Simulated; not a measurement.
# MoSeS (model structure): what the settings do to the optical spectrum

How far do the settings move the optical read-outs of MoSeS (model structure)? The structure is a model built here, which may or may not match a known phase.

Method: DFT, PBE, plane-wave PAW, default files, scalar-relativistic, independent-particle optical response without local fields.

Report form: the programs' logs are mostly left out.

### 1. Starting point

The cell holds 3 atoms: 1 Mo, 1 Se and 1 S. Its edges and angles: a = 3.287 Å, b = 3.287 Å, c = 30.293 Å, α = 90.0°, β = 90.0°, γ = 120.0°. The S of the upper face replaced by Se in a single layer of MoS2. Vacuum lies along c. The height across the vacuum is the one that the program set for its solve, not the one typed.

### 2. Relaxation

The structure was built or cut out here, so it is relaxed before any spectrum is computed.

This step: DFT, PBE, plane-wave PAW, default files, scalar-relativistic, relaxation.

input.yaml reads:

```yaml
crystal:
  lattice:
    - [3.28653159, 0.0, 0.0]
    - [-1.6432658, 2.84621985, 0.0]
    - [0.0, 0.0, 19.130296]
  atoms:
    - { symbol: Mo, position: [0.0, 0.0, 0.5] }
    - { symbol: Se, position: [0.66666667, 0.33333333, 0.5848495] }
    - { symbol: S, position: [0.66666667, 0.33333333, 0.4151505] }
  periodic: [true, true, false]
kpoints:
  mp_grid: { grid: [9, 9, 1] }
scf:
  occupations: { method: fermi_dirac, width: 0.05 }
hamiltonian:
  xc: pbe
  pseudopotentials: { kind: paw }
output:
  forces: true
  stress: true
relax:
  f_tol: 0.02
  max_steps: 50
  cell: {}
```

Launch:

```
$ dft run input.yaml --threads 4 --pin off --max-ram 8192MiB --backend cpu --events-out ev --progress --plain --runs-dir out
```

Elapsed: 18 s, on 4 threads of Intel Xeon Platinum 8259CL at 2.50GHz (Skylake/Cascade Lake), shared host; peak memory 0.64 GiB.

With the open boundary the program solves in a cell lengthened to 30.3 Å along the normal; volumes below are of that cell.

Step by step:

| step | energy less that of the first step (eV) | largest force component (eV/Å) | volume (Å³) |
| --- | --- | --- | --- |
| 1 | 0.0000 | 2.2899 | 283.36 |
| 2 | -0.0887 | 1.2235 | 277.65 |
| 3 | -0.1159 | 0.1174 | 277.28 |
| 4 | -0.1165 | 0.0340 | 277.27 |
| 5 | -0.1166 | 0.0008 | 277.31 |
| 6* | -0.1164 | 0.0008 | 277.31 |

Relaxation steps marked * repeat the geometry before them on a plane-wave basis chosen anew for their cell, so energy and pressure can jump there.

Forces are held to the 6 operations that the run works with; a distortion that breaks them can't arise in this run.

| cell as run | before | after | change |
| --- | --- | --- | --- |
| a (Å) | 3.287 | 3.251 | -1.1 % |
| b (Å) | 3.287 | 3.251 | -1.1 % |

The atoms that moved most (Å, along periodic axes as changes of fractional coordinates times the final cell, across vacuum about the mean position):

```
atom     dx     dy      dz  length
 Mo1  0.000  0.000  -0.059   0.059
  S3  0.000  0.000   0.036   0.036
 Se2  0.000  0.000   0.022   0.022
```

The relaxed structure:

```
Mo Se S
1.0
     3.25120    0.00000    0.00000
    -1.62560    2.81562    0.00000
     0.00000    0.00000   30.29278
Mo Se S
1 1 1
Cartesian
  0.0000 0.0000 9.5065
  1.6256 0.9385 11.2105
  1.6256 0.9385 7.9784
```

The relaxation ends with a largest force component of 7.6e-4 eV/Å.

### 3. Spectrum

The spectrum is a sum over vertical transitions between filled and empty bands at the fixed density, so many empty bands are needed.

This step: DFT, PBE, plane-wave PAW, default files, scalar-relativistic, independent-particle optical response without local fields.

input.yaml reads:

```yaml
crystal:
  lattice:
    - [3.2512030372, 2.9e-09, 0.0]
    - [-1.6256015211, 2.8156244216, 0.0]
    - [0.0, 0.0, 30.2927842018]
  atoms:
    - { symbol: Mo, position: [0.0, 0.0, 0.313820832] }
    - { symbol: Se, position: [0.6666666667, 0.3333333333, 0.370071588] }
    - { symbol: S, position: [0.6666666667, 0.3333333333, 0.2633775242] }
  periodic: [true, true, false]
kpoints:
  mp_grid: { grid: [9, 9, 1] }
scf:
  occupations: { method: fixed }
hamiltonian:
  xc: pbe
  pseudopotentials: { kind: paw }
output:
  optics:
    e_range: [0, 12]
    de: 0.05
    sigma: 0.15
    nscf_kmesh: { grid: [18, 18, 1] }
    bands: { spectra_wanted_up_to: 12 }
```

Wall time 47 s (4 threads); peak memory 1.4 GiB; 3 min of CPU time.

Numbers from this step:

- static polarisability along x: 7.977 Å
- onset (0.5 % absorbance, or the direct gap if higher): 1.567 eV
- strongest absorbance peak: 2.922 eV
- peak absorbance: 23.52 %
- least direct gap on the mesh: 1.567 eV
- bands summed: 53
- spectra valid up to: 16.06 eV
- program's estimate of the k-sum error in Im epsilon: 0.05 %
- electrons in the f-sum: 20.29

Absorbance of the free sheet, E ∥ x or y against photon energy; read off at these points:

```csv
photon energy (eV),"absorbance of the free sheet, E ∥ x or y (%)"
1.000,0
1.250,0.00558
1.500,1.21
1.750,4.56
2.000,5.19
2.250,10.1
2.500,18.1
2.750,18.1
2.900,23.4
3.000,21.9
3.250,14.2
3.500,17.9
3.550,18.1
3.750,16.1
4.000,17.7
4.250,16.2
4.500,13.0
4.750,15.8
4.850,16.8
5.000,15.5
5.250,12.0
5.500,14.7
5.750,14.9
5.850,15.2
6.000,15.1
6.250,11.8
6.500,10.5
6.750,7.65
7.000,7.86
7.250,8.09
7.500,6.40
7.750,3.73
8.000,4.94
8.250,6.30
8.500,7.72
8.750,8.14
9.000,8.42
9.250,9.51
9.500,10.4
9.750,12.7
10.000,16.2
10.100,16.5
10.250,16.3
10.500,15.2
10.750,14.8
11.000,14.1
11.250,13.9
11.500,12.2
11.750,11.3
12.000,10.4
```

The most distinct maxima of the absorbance of the free sheet, E ∥ x or y lie at 2.90, 3.55, 4.85, 5.85 and 10.10 eV, the highest at 2.9 eV. 

### 4. Scissors of 0.8 eV

A scissors shift moves all empty bands up rigidly, as a cheap stand-in for the quasiparticle correction.

Edit input.yaml of step 3 so:

```diff
@@ -22,2 +22,3 @@
     sigma: 0.15
+    scissors: 0.8
     nscf_kmesh: { grid: [18, 18, 1] }
```

Run time: 38 s. Hardware: 4 threads; peak memory 1.4 GiB; 2.4 min of CPU time.

This step gave:

```
static polarisability along x                         : 6.442 Å
onset (0.5 % absorbance, or the direct gap if higher) : 2.367 eV
strongest absorbance peak                             : 3.720 eV
peak absorbance                                       : 27.85 %
least direct gap on the mesh                          : 2.367 eV
bands summed                                          : 49
spectra valid up to                                   : 15.35 eV
electrons in the f-sum                                : 20.06
```

The absorbance of the free sheet has structure finer than the step of the table below, so its rows give means over 0.5 eV, whole bins alone (the curve runs from 0 to 12 eV). Peaks (eV: height): base run 2.90: 23.4, 3.55: 18.1, 4.85: 16.8, 5.85: 15.2, 10.10: 16.5; scissors of 0.8 eV 3.70: 27.7, 4.35: 21.2, 5.65: 19.0, 6.65: 16.9, 10.90: 17.5.

The runs together. The absorbance of the free sheet by photon energy; means over each step:

```
photon energy (eV)  base run (%)  scissors of 0.8 eV (%)
               1.0        4.0e-4                       0
               1.5          1.73                       0
               2.0          5.83                   0.105
               2.5          16.2                    5.11
               3.0          19.4                    12.5
               3.5          16.6                    23.2
               4.0          17.0                    20.2
               4.5          14.1                    19.9
               5.0          14.9                    18.7
               5.5          13.9                    16.9
               6.0          14.6                    15.2
               6.5          10.2                    16.5
               7.0          7.59                    14.2
               7.5          6.16                    9.54
               8.0          4.88                    8.81
               8.5          7.57                    5.06
               9.0          8.58                    6.67
               9.5          10.7                    8.67
              10.0          15.5                    9.93
              10.5          15.4                    13.3
              11.0          14.2                    17.1
              11.5          12.4                    15.8
```

The static polarisability goes from 7.98 to 6.44 Å, the least direct gap goes from 1.57 to 2.37 eV, the onset goes from 1.57 to 2.37 eV and the strongest peak goes from 2.92 to 3.72 eV, at about the same cost.

### 5. Results

| Quantity | Value |
| --- | --- |
| static polarisability along x | 7.98 Å |
| onset (0.5 % absorbance, or the direct gap if higher) | 1.57 eV |
| strongest absorbance peak | 2.92 eV |
| peak absorbance | 23.5 % |

In words: The static polarisability moves in “scissors of 0.8 eV” (-19 %). Lines 0.15 eV wide carry a tail of absorption under the direct gap, past the threshold already at 1.43 eV. Excitons and phonon-assisted transitions are missing, and so are local fields; PBE gaps are as a rule too small, which pulls the onset down and the polarisability up. In the base run ε includes the program's bounded estimate of what the bands above those summed add. In the base run the cell is 30.3 Å high, and the in-plane polarisability is (ε − 1) times that height over 4π; a run in another cell uses its own height.

[Logs are printed without paths, hosts, clocks, repeated set-up lines and the standing remarks that a program may print on its own settings, such as how far it seeks lower states.]

[Hosts, paths, dates, database ids (printed as entryN), source tags and the programs' standing remarks are cut or masked in the printed files.]
